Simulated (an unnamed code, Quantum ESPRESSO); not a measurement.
## KBr: vibrational entropy S against temperature, fitted and tested on a withheld row

System: KBr, 1 K and 1 Br in the cell, space group Pm-3m. Cell as run: a = 3.833, b = 3.833, c = 3.833 Å, angles 90.0, 90.0, 90.0°, 2 atoms.

Method: DFT LDA, scalar-relativistic, plane waves, JTH PAW pseudopotentials (Quantum ESPRESSO 7.5). Settings shared by all rows: cutoff 40 Ry, 6×6×6 k-mesh, fixed occupations, 2×2×2 q-mesh, acoustic sum rule “crystal”, DOS mesh 12×12×12. QE JTH and the unnamed code, PseudoDojo differ by 1.1 cm⁻¹ in the root mean square and by 1.5 cm⁻¹ at most, 1.0 % of the highest mode compared (acoustic modes at Γ left out; ph.x's values are those before the sum rule); the two use different potentials, and the cell was not relaxed for the second set. These are harmonic frequencies at zero temperature: anharmonic shifts and linewidths and thermal expansion are left out. The unnamed code's log warns that force constants on this k mesh are to be taken as unconverged, an error that the frequencies of both programs share. The q mesh stands for a supercell only 7.7 Å across, so branches between the solved wavevectors are rough.

Harmonic thermodynamic functions per atom, summed over the density of states scaled to three modes an atom; melting is ignored.

Results; the value marked ? is withheld:

| temperature (K) | vibrational entropy S (J/mol-atom/K) |
| --- | --- |
| 0 | 0.00 |
| 50 | 8.34 |
| 100 | 20.97 |
| 200 | 36.84 |
| 300 | 46.67 |
| 400 | 53.75 |
| 500 | 59.27 |
| 600 | ? |
| 700 | 67.62 |
| 800 | 70.94 |
| 900 | 73.87 |
| 1000 | 76.50 |

Q: Choose a law, fit it, and give the withheld vibrational entropy S (temperature = 600 K).

**Law.** At high temperature the harmonic entropy is S = 3R [ln(T/θ₀) + 1] + b/T², with kθ₀ the geometric mean of ħω, so S − 3R ln T is a straight line in 1/T² (3R = 24.943 J/(mol K), T in K). Only rows from 300 K up are used. In symbols, S − 3R ln T = c0 + c1 (10⁴/T²), with vibrational entropy S in J/mol-atom/K.

**Fit.** Least squares on 7 rows: the means are 0.0388556 for 10⁴/T² and -95.7477 for S − 3R ln T; the sums about the means are Sxx = 0.00819644 and Sxy = 0.0167033. So c1 = Sxy/Sxx = 2.0379 and c0 = -95.7477 − c1 × 0.0388556 = -95.8268.

| temperature (K) | 10⁴/T² | S − 3R ln T | computed | fit | computed − fit |
| --- | --- | --- | --- | --- | --- |
| 300 | 0.11111 | -95.6017 | 46.67 | 46.671 | -0.001 |
| 400 | 0.0625 | -95.6975 | 53.75 | 53.748 | 0.002 |
| 500 | 0.04 | -95.7435 | 59.27 | 59.268 | 0.002 |
| 700 | 0.020408 | -95.7862 | 67.62 | 67.621 | -0.001 |
| 800 | 0.015625 | -95.7969 | 70.94 | 70.942 | -0.002 |
| 900 | 0.012346 | -95.8049 | 73.87 | 73.873 | -0.003 |
| 1000 | 0.01 | -95.8029 | 76.50 | 76.496 | 0.004 |

The intercept is 3R (1 − ln θ₀), so θ₀ = exp(1 − c0/3R) = 127 K, or 88.1 cm⁻¹.

**Prediction.** At temperature = 600 K, 10⁴/T² = 0.027778, the fit gives S − 3R ln T = -95.7702, so the law predicts 63.791 J/mol-atom/K. The computed value is 63.79 J/mol-atom/K, within one unit of its last digit of the prediction. The row lies between fitted rows, so this is an interpolation.

Wall times in the study that this comes from, which may hold more runs than are used here (LDA, KBr, 2 atoms, k-mesh 6×6×6, cutoff 40 Ry), on shared hosts:

| program | run | q-mesh | hardware | wall time |
| --- | --- | --- | --- | --- |
| Quantum ESPRESSO's pw.x | SCF | – | 2 MPI ranks of Intel Xeon Platinum 8488C (Sapphire Rapids) | 6.9 s |
| Quantum ESPRESSO's ph.x | phonons by linear response | 2×2×2 | 2 MPI ranks of Intel Xeon Platinum 8488C (Sapphire Rapids) | 5 min |
| Quantum ESPRESSO's matdyn.x | phonon density of states | 2×2×2 | 1 thread of Intel Xeon Platinum 8488C (Sapphire Rapids) | 2 s |

Each time is that of one step. Some steps read the files of earlier runs, which need not all be listed here.

[Hosts, paths, dates, database ids (printed as entryN), source tags and the programs' standing remarks are cut or masked in the printed files.]
